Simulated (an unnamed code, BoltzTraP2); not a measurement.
# LiHF2: band edges, effective masses and transport

Aim: where do the bands of LiHF2 have their extrema, how heavy are electrons and holes, and what Seebeck coefficient follows?

Calculated with the unnamed code; DFT LDA, scalar-relativistic, plane waves, PAW.

### Step 1. The structure

Symmetry: R-3m, No. 166, trigonal system. Conventional cell: a = 2.934 Å, b = 2.934 Å, c = 13.100 Å, α = 90.00°, β = 90.00°, γ = 120.00°. Nearest to Li lie 6 F at 1.99 Å. Nearest to H lie 2 F at 1.14 Å. F has 1 H at 1.14 Å and 3 Li at 1.99 Å nearest. Farther neighbours and most contacts between anions are not listed.

As a file:

```cif
data_structure
_symmetry_space_group_name_H-M 'R-3m:H'
_symmetry_Int_Tables_number 166
_cell_length_a 2.9340
_cell_length_b 2.9340
_cell_length_c 13.1001
_cell_angle_alpha 90.000
_cell_angle_beta 90.000
_cell_angle_gamma 120.000
_cell_volume 97.66
loop_
_atom_site_label
_atom_site_type_symbol
_atom_site_symmetry_multiplicity
_atom_site_Wyckoff_symbol
_atom_site_fract_x
_atom_site_fract_y
_atom_site_fract_z
_atom_site_occupancy
Li1 Li 3 a 0.00000 0.00000 0.00000 1
H1 H 3 b 0.33333 0.66667 0.16667 1
F1 F 6 c 0.33333 0.66667 0.07997 1
```

### Step 2. A first look on a coarse mesh

A cheap first run: it tells metal from semiconductor and sets the mesh and the occupations of what follows.

File input.yaml:

```yaml
crystal:
  lattice:
    - [1.466984, 0.846963, 4.366689]
    - [-1.466984, 0.846963, 4.366689]
    - [0.0, -1.693927, 4.366689]
  atoms:
    - { symbol: Li, position: [1.0, 0.0, 0.0] }
    - { symbol: H, position: [0.5, 0.5, 0.5] }
    - { symbol: F, position: [0.413302, 0.413302, 0.413302] }
    - { symbol: F, position: [0.586698, 0.586698, 0.586698] }
kpoints:
  mp_grid: { grid: [9, 9, 9] }
hamiltonian:
  xc: lda
scf:
  occupations: { method: gaussian, width: 0.1 }
output:
  forces: true
  stress: true
  eigenvalues: true
```

Run with:

```bash
$ dft run input.yaml --threads 2 --pin off --max-ram 5120MiB --backend cpu --events-out ev --progress --plain --runs-dir out
```

Numbers of over 12 decimals in the logs are rounded to 6 here.

The program printed:

```text
basis.fft_grid_basis auto: the FFT boxes are laid along the combinations [[1, 0, -1], [0, 1, -1], [0, 0, 1]] of the cell's own vectors, 2.934, 2.934 and 4.684 Å long. The dense box has 20×20×32 points. Along the cell's own vectors, as sized, it would have 32×32×32, 2.56 times as many. Of the 12 symmetry operations that the crystal satisfies within crystal.symmetry.tolerance (time reversal apart; of a slab, those that [...]
Engine: dft, aarch64-unknown-linux-gnu
Pseudopotentials: kind: paw
Pseudopotential: Li, paw, valence charge 3, recommended cutoff 420 eV (normal), Li.paw
Pseudopotential: H, paw, valence charge 1, recommended cutoff 420 eV (normal), H.paw
Pseudopotential: F, paw, valence charge 7, recommended cutoff 420 eV (normal), F.paw
Functional definition: SPW92
  exchange = slater_x
  correlation = pw_c
Crystal: 4 atoms, lattice volume = 32.553 Å³
Basis set: ecut = 420 eV, 645 PW (Γ), FFT grids on a1−a3, a2−a3, a3
Bands: 13, of which v1, the nominal top of the filled ones, is band 9 counted from 1 (8 counted from 0)
Symmetry: 12 space group operations
Space group: R-3m (ITA 166), of the structure as read, at distance tolerance 3.2e-5 Å
k-points: 85 of 729
Non-local potential: Li, projectors of the file, l = 0: 3, l = 1: 2, l = 2: 1
Non-local potential: H, projectors of the file, l = 0: 2, l = 1: 1
Non-local potential: F, projectors of the file, l = 0: 2, l = 1: 2, l = 2: 1
PAW form: soft (Blöchl's): semilocal exchange-correlation on the pseudo side does not see the compensation charge
PAW frozen core: F, regenerated for the run's functional, and the local potential with it (the file was generated under x = pbe(κ = 0.804, μ = 0.219515), c = pbe(β = 0.066725))
PAW one-centre angular grid: Li, 110 points (default); XC on 64 Gauss nodes
PAW one-centre angular grid: H, 110 points (default); XC on 64 Gauss nodes
PAW one-centre angular grid: F, 110 points (default); XC on 64 Gauss nodes
Initial density: superposition of atomic densities (neutral atoms: chi_scale 0, normalization atom), corrected by the library's trained network
Initial wavefunctions: pseudopotential atomic-orbital guess
Functional: x = slater, c = lda
SCF iter   1: F=—  HF=-1808.794189 eV  |F-HF|=—  |Δ(HF+E_count)|=         —  Δρ=1.76e-2  dr2=7.03e-2  ethr=1.77e-3  ⟨swp⟩=4.5  Hψ=5350  notcnv=0
preconditioner: auto → none  [insulator: Δε(μ)=7.894 eV  Ē_g=20.600 eV  σ=0.100 eV  W_gap=1.00  n_scr=2 (ndim 8)  ℏωp=26.0 eV  f_vac=0.089  D(μ)=0.00/eV (n_scr^D=0)  ε∞_Penn≈2.6]
SCF iter   2: F=—  HF=-1808.770900 eV  |F-HF|=—  |Δ(HF+E_count)|=   2.33e-2  Δρ=7.52e-3  dr2=6.82e-3  ethr=3.90e-4  ⟨swp⟩=2.6  Hψ=2713  notcnv=0
SCF iter   3: F=—  HF=-1808.767881 eV  |F-HF|=—  |Δ(HF+E_count)|=   3.02e-3  Δρ=1.76e-3  dr2=5.11e-4  ethr=3.79e-5  ⟨swp⟩=2.0  Hψ=1697  notcnv=0
SCF iter   4: F=—  HF=-1808.767517 eV  |F-HF|=—  |Δ(HF+E_count)|=   3.65e-4  Δρ=3.86e-4  dr2=2.79e-5  ethr=2.84e-6  ⟨swp⟩=2.3  Hψ=1385  notcnv=0
SCF iter   5: F=—  HF=-1808.767501 eV  |F-HF|=—  |Δ(HF+E_count)|=   1.56e-5  Δρ=6.46e-5  dr2=5.56e-7  ethr=1.55e-7  ⟨swp⟩=2.8  Hψ=1769  notcnv=0
SCF iter   6: F=-1808.767501 eV  HF=-1808.767501 eV  |F-HF|=3.26e-9  |Δ(HF+E_count)|=   1.88e-8  Δρ=5.92e-6  dr2=6.82e-9  ethr=5.56e-10  ⟨swp⟩=5.2  Hψ=4896  notcnv=0
SCF 1 converged in 6 iterations: F = -1808.767501 eV  dr2 = 6.82e-9
  greatest PAW one-centre occupation: 1.000 electrons in one spin orbital (limit 2), on the Li atom at site 0 (counted from 0), in its partial waves of l = 0
SCF converged after 6 iterations
Free energy (F): -1808.767501 eV
Harris-Foulkes:  -1808.767501 eV  (|F-HF|=3.26e-9)
Internal energy: -1808.767501 eV  (E = F + TS)
E sigma→0 (E₀):  -1808.767501 eV
Fermi energy:    2.907464 eV
--- Per-component energies (eV) ---
  E_band       = -199.419334
  E_kinetic    = 446.709936
  E_local      = -1350.852351  (includes V_loc(G=0)·N_el)
  E_nonlocal   = 120.416757
  E_hartree    = 479.368307
  E_xc         = -175.646459
  E_vxc        = -227.593204  (∫ρ·V_xc dr)
  E_paw        = -394.639282  (= ΣΔE_a)
  E_vpaw       = -146.842513  (= ΣTr[D̂ρ^β])
  E_aug_tail   = 0.003462  (compensation charges beyond the density's cutoff)
  E_ewald      = -934.354376
  E_core_change = 0.226503  (= ΣΔE_core)
  E_smearing   = -0.000000  (= −TS)
  E_closure    = 0.000000  (closes the sum)
  Σ components = -1808.767501   (vs F -1808.767501, Δ=0.00e0)
--- Forces (eV/Å), atoms counted from 1 ---
  atom   1  Li     0.00000000     0.00000000     0.00000000
  atom   2  H      0.00000000     0.00000000    -0.00000000
  atom   3  F      0.00000000     0.00000001    -0.18878447
  atom   4  F      0.00000000    -0.00000001     0.18878447
  max |Σ_I F_I| component: 2.78e-17 eV/Å
--- Stress (GPa, compression-positive) ---
       -2.180014       0.000000      -0.000000
        0.000000      -2.180014      -0.000000
       -0.000000      -0.000000      -1.666105
  P = ⅓ Tr σ = -2.0087 GPa (-20.087 kbar)
--- Band table (eV; the first three rows and the last of 85) ---
  k-point 0: bands = [... 5 lower, -1.5430, -1.4323, -1.3396, -1.3396, 6.9491, 11.6363, 15.6768, 17.4229]
  k-point 1: bands = [... 5 lower, -1.5922, -1.5671, -1.3860, -1.3749, 7.3304, 12.0354, 15.5202, 17.2054]
  k-point 2: bands = [... 5 lower, -1.9564, -1.7099, -1.5079, -1.4763, 8.2566, 13.0315, 14.9506, 16.8057]
  k-point 84: bands = [... 5 lower, -2.0155, -1.7971, -1.2810, -1.1655, 8.2056, 11.3344, 14.8223, 17.7173]
```

The job ended after 1.1 s (2 threads of Arm Neoverse V2, shared host; peak memory 0.28 GiB; 2 s of CPU time).

The column dr2 measures how far the density is from self-consistency, as an energy; F and HF (Harris–Foulkes) agree once it is small.

This step gave:

| Property | Result |
| --- | --- |
| free energy | -1808.7675 eV |
| pressure | -2.009 GPa |
| energy per atom | -452.1919 eV |
| volume per atom | 8.138 Å³ |
| VBM k | 0.3333, 0.4444, 0.4444 |
| CBM k | 0, 0, 0 |
| gap on the ground-state mesh | 8.086 eV |
| direct gap on the ground-state mesh | 8.289 eV |

Force by atom:

```tsv
atom	x (eV/Å)	y (eV/Å)	z (eV/Å)	size
Li1	0.000	0.000	0.000	0.000
H2	0.000	0.000	0.000	0.000
F3	0.000	0.000	-0.189	0.189
F4	0.000	0.000	0.189	0.189
```

The cell starts stretched (-2.0 GPa), and the mesh shows a gap of 8.09 eV.

### Step 3. Relaxation

Gaps and masses hang on the geometry, which is therefore relaxed at this level first.

input.yaml, the sections that differ from step 2:

```yaml
scf:
  occupations: { method: gaussian, width: 0.02 }
output:
  forces: true
  stress: true
  eigenvalues: true
  write_density: true
  write_potential: true
  elf: true
  volumetric_format: npy
relax:
  adjacent_minimum: "off"
  f_tol: 0.005
  max_steps: 80
  cell: { stress_tol: 0.05 }
# crystal, kpoints, hamiltonian: as in step 2
```

The program printed:

```text
[...]
Crystal: 4 atoms, lattice volume = 32.553 Å³
Basis set: ecut = 420 eV, 645 PW (Γ), FFT grids on a1−a2, a2, −a2+a3
Bands: 13, of which v1, the nominal top of the filled ones, is band 9 counted from 1 (8 counted from 0)
Symmetry: 12 space group operations
[...]
k-points: 85 of 729
[...]
SCF iter   1: F=—  HF=-1808.794191 eV  |F-HF|=—  |Δ(HF+E_count)|=         —  Δρ=1.76e-2  dr2=7.03e-2  ethr=1.77e-3  ⟨swp⟩=5.1  Hψ=5577  notcnv=0
[...]
SCF iter   6: F=-1808.767501 eV  HF=-1808.767501 eV  |F-HF|=4.56e-10  |Δ(HF+E_count)|=   9.17e-9  Δρ=5.14e-6  dr2=3.78e-9  ethr=5.56e-10  ⟨swp⟩=8.0  Hψ=6965  notcnv=0
SCF 1 converged in 6 iterations: F = -1808.767501 eV  dr2 = 3.78e-9
[...]
relax step   1: F+E_penalty+E_count = -1808.76750112 eV  Δ(F+E_penalty+E_count) = +0.000e0 eV  max|allowed force component| = 1.888e-1 eV/Å  Δτ_max = 0.0000 Å  P = -2.009 GPa  Ω = 32.553 Å³  (6 SCF iters, dr2 threshold 1.00e-7 eV, accepted)
Crystal: 4 atoms, lattice volume = 32.134 Å³
[...]
iter 1 solved again at ethr=3.50e-6 eV; its pass at ethr=3.10e-3 eV (dr2=6.31e-4 eV) is discarded
[...]
SCF iter   5: F=-1808.776107 eV  HF=-1808.776107 eV  |F-HF|=1.26e-10  |Δ(HF+E_count)|=   5.80e-8  Δρ=5.90e-6  dr2=3.32e-9  ethr=2.22e-9  ⟨swp⟩=8.0  Hψ=7173  notcnv=0
SCF 2 converged in 5 iterations: F = -1808.776107 eV  dr2 = 3.32e-9
relax step   2: F+E_penalty+E_count = -1808.77610652 eV  Δ(F+E_penalty+E_count) = -8.605e-3 eV  max|allowed force component| = 1.156e-1 eV/Å  Δτ_max = 0.0041 Å  P = -1.309 GPa  Ω = 32.134 Å³  energy of the carried Pulay correction = +2.843e-3 eV  (5 SCF iters, dr2 threshold 4.00e-7 eV, accepted)
Crystal: 4 atoms, lattice volume = 31.376 Å³
Basis set: ecut = 420 eV, 627 PW (Γ), FFT grids on a1−a2, a2, −a2+a3
[...]
SCF iter   5: F=-1808.785223 eV  HF=-1808.785223 eV  |F-HF|=7.52e-10  |Δ(HF+E_count)|=   1.51e-7  Δρ=9.88e-6  dr2=9.27e-9  ethr=2.22e-9  ⟨swp⟩=8.0  Hψ=7248  notcnv=0
SCF 3 converged in 5 iterations: F = -1808.785223 eV  dr2 = 9.27e-9
relax step   3: F+E_penalty+E_count = -1808.78522348 eV  Δ(F+E_penalty+E_count) = -9.117e-3 eV  max|allowed force component| = 8.293e-3 eV/Å  Δτ_max = 0.0062 Å  P = +0.046 GPa  Ω = 31.376 Å³  energy of the carried Pulay correction = +8.075e-3 eV  (5 SCF iters, dr2 threshold 4.00e-7 eV, accepted)
[...]
relax step   4: F+E_penalty+E_count = -1808.78506067 eV  Δ(F+E_penalty+E_count) = +1.628e-4 eV  max|allowed force component| = 8.819e-4 eV/Å  Δτ_max = 0.0005 Å  P = -0.004 GPa  Ω = 31.400 Å³  energy of the carried Pulay correction = +7.904e-3 eV  (4 SCF iters, dr2 threshold 4.30e-9 eV, accepted)
[...]
relax step   5: F+E_penalty+E_count = -1808.77858121 eV  Δ(F+E_penalty+E_count) = +6.479e-3 eV  max|allowed force component| = 9.568e-5 eV/Å  Δτ_max = 0.0000 Å  P = -0.391 GPa  Ω = 31.400 Å³  stress off target by 4.62e-1 GPa  SCF on the basis re-selected at this cell (its energy is not comparable with the rows above)  (6 SCF iters)
[...]
relax step   6: F+E_penalty+E_count = -1808.77991097 eV  Δ(F+E_penalty+E_count) = -1.330e-3 eV  max|allowed force component| = 8.900e-3 eV/Å  Δτ_max = 0.0008 Å  P = -0.058 GPa  Ω = 31.241 Å³  energy of the carried Pulay correction = +1.124e-3 eV  (4 SCF iters, dr2 threshold 4.00e-7 eV, accepted)
[...]
relax step   7: F+E_penalty+E_count = -1808.78005930 eV  Δ(F+E_penalty+E_count) = -1.483e-4 eV  max|allowed force component| = 2.104e-4 eV/Å  Δτ_max = 0.0003 Å  P = -0.001 GPa  Ω = 31.221 Å³  energy of the carried Pulay correction = +1.267e-3 eV  (4 SCF iters, dr2 threshold 2.57e-8 eV, accepted)
[...]
SCF iter   5: F=-1808.778785 eV  HF=-1808.778785 eV  |F-HF|=1.59e-12  |Δ(HF+E_count)|=  2.34e-11  Δρ=1.87e-7  dr2=3.89e-12  ethr=1.00e-12  ⟨swp⟩=4.9  Hψ=4034  notcnv=0
SCF 8 converged in 5 iterations: F = -1808.778785 eV  dr2 = 3.89e-12
relax step   8: F+E_penalty+E_count = -1808.77878480 eV  Δ(F+E_penalty+E_count) = +1.275e-3 eV  max|allowed force component| = 2.668e-4 eV/Å  Δτ_max = 0.0000 Å  P = -0.040 GPa  Ω = 31.221 Å³  stress off target by 4.98e-2 GPa  SCF on the basis re-selected at this cell (its energy is not comparable with the rows above)  (5 SCF iters)
[...]
SCF converged after 5 iterations
Free energy (F): -1808.778785 eV
[...]
Internal energy: -1808.778785 eV  (E = F + TS)
E sigma→0 (E₀):  -1808.778785 eV
Fermi energy:    3.322888 eV
[...]
--- Forces (eV/Å), atoms counted from 1 ---
  atom   1  Li     0.00000000     0.00000000    -0.00000000
  atom   2  H      0.00000000     0.00000000     0.00000000
  atom   3  F     -0.00000000     0.00000000    -0.00026678
  atom   4  F      0.00000000    -0.00000000     0.00026678
  max |Σ_I F_I| component: 2.89e-19 eV/Å
--- Stress (GPa, compression-positive) ---
       -0.049822      -0.000000      -0.000000
       -0.000000      -0.049822      -0.000000
       -0.000000      -0.000000      -0.018951
  P = ⅓ Tr σ = -0.0395 GPa (-0.395 kbar)
--- Band table (eV; the first three rows and the last of 85) ---
  k-point 0: bands = [... 5 lower, -1.1983, -1.1116, -1.0251, -1.0251, 7.4506, 12.1818, 16.4332, 17.9089]
  k-point 1: bands = [... 5 lower, -1.2617, -1.2584, -1.0690, -1.0510, 7.8362, 12.6054, 16.2859, 17.6612]
  k-point 2: bands = [... 5 lower, -1.6897, -1.3986, -1.1881, -1.1553, 8.7662, 13.6657, 15.6294, 17.3399]
  k-point 84: bands = [... 5 lower, -1.7112, -1.4770, -0.9618, -0.8351, 8.6840, 12.1156, 15.1545, 18.4598]
--- Relaxed structure (6 steps of the walk, 6 accepted, 2 SCFs on fresh bases) ---
  F+E_penalty+E_count = -1808.77878480 eV   max|allowed force component| = 2.668e-4 eV/Å   (the final SCF, on the basis selected at the relaxed cell)
  cell:  # Å, volume = 31.2208 Å³
    - [1.442788, 0.832994, 4.329611]
    - [-1.442788, 0.832994, 4.329611]
    - [0, -1.665989, 4.329611]
  atoms:
    - { symbol: Li, position: [1.0, 5.551115123125783e-17, 0.0] }
    - { symbol: H, position: [0.5, 0.5, 0.500000] }
    - { symbol: F, position: [0.412512, 0.412512, 0.412512] }
    - { symbol: F, position: [0.587488, 0.587488, 0.587488] }
```

It took 11 s on 2 threads; peak memory 0.32 GiB; 20 s of CPU time.

Step by step:

```tsv
step	energy less that of the first step (eV)	largest force component (eV/Å)	pressure (GPa)	volume (Å³)
1	0.0000	0.1888	-2.01	32.55
2	-0.0086	0.1156	-1.31	32.13
3	-0.0177	0.0083	0.05	31.38
4	-0.0176	0.0009	0.00	31.40
5*	-0.0111	0.0001	-0.39	31.40
6	-0.0124	0.0089	-0.06	31.24
7	-0.0126	0.0002	0.00	31.22
8*	-0.0113	0.0003	-0.04	31.22
```

Relaxation steps marked * repeat the geometry before them on a plane-wave basis chosen anew for their cell, so energy and pressure can jump there.

The run keeps the 12 symmetry operations that it works with, so distortions that break them were not tested.

```tsv
conventional cell, symmetrised	before	after	change
a (Å)	2.934	2.886	-1.6 %
b (Å)	2.934	2.886	-1.6 %
c (Å)	13.100	12.989	-0.8 %
volume (Å³/atom)	8.14	7.81	-4.1 %
```

The atoms that moved most (Å, as changes of fractional coordinates times the final cell):

```tsv
atom	dx	dy	dz	length
F4	0.000	0.000	0.010	0.010
F3	0.000	0.000	-0.010	0.010
```

Numbers from this step:

| Item | Value |
| --- | --- |
| free energy | -1808.7788 eV |
| pressure | -0.03953 GPa |
| energy per atom | -452.1947 eV |
| volume per atom | 7.805 Å³ |
| gap on the ground-state mesh | 8.256 eV |
| direct gap on the ground-state mesh | 8.476 eV |

Electrostatic potential energy in the ac plane of the conventional cell at fractional y = 0.000, with atoms of Li and H and F within 0.2 Å of it. With pseudopotentials it is smooth inside the atoms' cores, unlike the true potential.

Values in eV, 24 rows by 14 columns, each cell a mean:
```
-23 -19 -11  -2   4   5   6   6   6   5   3  -4 -13 -20
  2   3   4   5   6   6   7   7   7   7   5   5   4   2
  7   7   7   7   7   7   7   7   7   7   7   7   7   7
  8   8   7   7   7   6   6   6   6   6   7   7   8   8
  8   8   8   7   7   7   6   6   6   7   7   8   8   8
  8   8   8   8   7   7   6   6   7   7   7   8   8   8
  8   8   7   7   6   5   5   5   5   6   6   7   7   8
  7   7   6   6   5   4   3   3   3   4   5   6   7   7
-11  -8  -1   4   5   5   4   4   4   4   5   4  -2  -9
-38 -37 -30 -10   6   6   6   6   6   7   4 -15 -32 -38
-33 -30 -19  -2   6   7   8   8   8   7   5  -6 -22 -31
-32 -23  -5   3   6   7   7   8   7   7   5   2  -8 -27
-28 -19  -4   4   6   7   8   8   7   7   6   3  -6 -22
-37 -36 -28  -7   6   7   8   7   7   7   5 -12 -30 -36
-35 -33 -24  -5   6   6   6   5   6   6   5 -10 -26 -34
  0   2   4   5   5   4   3   3   3   4   5   5   4   1
  7   7   7   6   5   4   4   3   4   4   5   6   7   7
  8   8   8   7   6   7   6   6   6   6   7   7   8   8
  8   8   8   8   7   7   7   6   6   7   7   8   8   8
  8   8   8   7   7   6   6   6   6   6   7   7   8   8
  8   8   7   7   7   6   6   6   6   7   7   7   7   8
  6   6   7   7   7   7   7   7   7   7   7   7   7   6
 -4  -2   1   4   5   6   7   7   6   6   5   3   0  -3
-30 -25 -16  -5   3   5   6   6   6   5   2  -8 -18 -26
```
Columns run along a (2.9 Å; values clipped at the 3rd and 97th percentile), rows up along c (13.0 Å), edges of the conventional cell, whose origin can differ from the input's. Atoms in or near the plane, at fractional coordinates: Li at (0.00, 0.00), H at (0.00, 0.50), F at (0.00, 0.41), F at (0.00, 0.59).

ELF in the ac plane of the conventional cell at fractional y = 0.000, with atoms of Li and H and F within 0.2 Å of it. It is the smooth field of the valence electrons, not physical close to the nuclei.

Ten even steps from '0' (0.01) to '9' (0.88), each cell a mean:
```
76301233221147
00014677763100
00013455543100
00000111110000
00001222211000
00014567653100
00013566653100
11100111110011
77753100013677
67887310147987
78875300136788
76531000001357
87642100013467
77886310147887
78886300137888
66531000002356
00001222211000
00024677763100
00013456542100
00000111110000
00001222211000
00024566653100
11013566652101
98510111110169
```
Columns run along a (2.9 Å), rows up along c (13.0 Å), edges of the conventional cell, whose origin can differ from the input's. Atoms in or near the plane, at fractional coordinates: Li at (0.00, 0.00), H at (0.00, 0.50), F at (0.00, 0.41), F at (0.00, 0.59).

Valence density in the ac plane of the conventional cell at fractional y = 0.000, with atoms of Li and H and F within 0.2 Å of it. It is the smooth field of the valence electrons, not physical close to the nuclei.

Ten steps, logarithmic in the rise over the least value, from '0' (0 e/Å³) to '9' (11 e/Å³), each cell a mean:
```
76411122111257
00112233322100
00011222221000
00000111100000
00000111110000
00012233321100
00012233321100
11111111111111
65432100012345
99853210124689
88642100013578
54321000001235
65431000012345
99753100123689
98753110123578
44321100111234
00011122211000
00012233321100
00011223221000
00000111110000
00000111110000
00012233321100
22112233321112
87521111111368
```
Columns run along a (2.9 Å), rows up along c (13.0 Å), edges of the conventional cell, whose origin can differ from the input's. Atoms in or near the plane, at fractional coordinates: Li at (0.00, 0.00), H at (0.00, 0.50), F at (0.00, 0.41), F at (0.00, 0.59).

### Step 4. Tight relaxation

The runs that follow take small differences, which need a base closer to rest than an ordinary relaxation gives.

File input.yaml:

```yaml
crystal:
  lattice:
    - [1.4427882707, 0.8329940312, 4.3296108738]
    - [-1.4427882707, 0.8329940312, 4.3296108738]
    - [0.0, -1.6659885581, 4.3296107784]
  atoms:
    - { symbol: Li, position: [1.0, 0.0, 0.0] }
    - { symbol: H, position: [0.5, 0.5, 0.5] }
    - { symbol: F, position: [0.4125119008, 0.4125119008, 0.4125119008] }
    - { symbol: F, position: [0.5874880992, 0.5874880992, 0.5874880992] }
kpoints:
  mp_grid: { grid: [9, 9, 9] }
hamiltonian:
  xc: lda
scf:
  occupations: { method: fixed }
output:
  forces: true
  stress: true
  eigenvalues: true
relax:
  adjacent_minimum: "off"
  f_tol: 0.001
  max_steps: 60
  cell: { stress_tol: 0.01 }
```

The program printed:

```text
[...]
Crystal: 4 atoms, lattice volume = 31.221 Å³
Basis set: ecut = 420 eV, 615 PW (Γ), FFT grids on a1−a3, a2−a3, a3
Bands: 13, of which v1, the nominal top of the filled ones, is band 9 counted from 1 (8 counted from 0)
Symmetry: 12 space group operations
[...]
k-points: 85 of 729
[...]
cell:  # Å, volume = 31.1994 Å³
    - [1.442271, 0.832695, 4.329748]
    - [-1.442271, 0.832695, 4.329748]
    - [0, -1.665391, 4.329748]
  atoms:
    - { symbol: Li, position: [1.0, 1.1102230246251565e-16, 5.551115123125783e-17] }
    - { symbol: H, position: [0.5, 0.5, 0.500000] }
    - { symbol: F, position: [0.412517, 0.412517, 0.412517] }
    - { symbol: F, position: [0.587483, 0.587483, 0.587483] }
[key lines of the parts left out:]
SCF converged after 5 iterations
Free energy (F): -1808.778755 eV
Fermi energy:    -0.798974 eV
P = ⅓ Tr σ = -0.0068 GPa (-0.068 kbar)
```

Run time: 4.2 s. Hardware: 2 threads; peak memory 0.31 GiB; 8 s of CPU time.

Little changed from the start: no atom moved by 0.005 Å and no cell edge by 0.1 %.

This step gave:

| Property | Result |
| --- | --- |
| pressure | -0.006803 GPa |
| volume per atom | 7.800 Å³ |
| gap on the ground-state mesh | 8.259 eV |
| direct gap on the ground-state mesh | 8.479 eV |

(Continued in part 2 of 3.)

[Launcher and loader lines and one remark on files are left out of these logs.]

[Logs are printed without paths, hosts, clocks, repeated set-up lines and the standing remarks that a program may print on its own settings, such as how far it seeks lower states.]

[Hosts, paths, dates, database ids (printed as entryN), source tags and the programs' standing remarks are cut or masked in the printed files.]
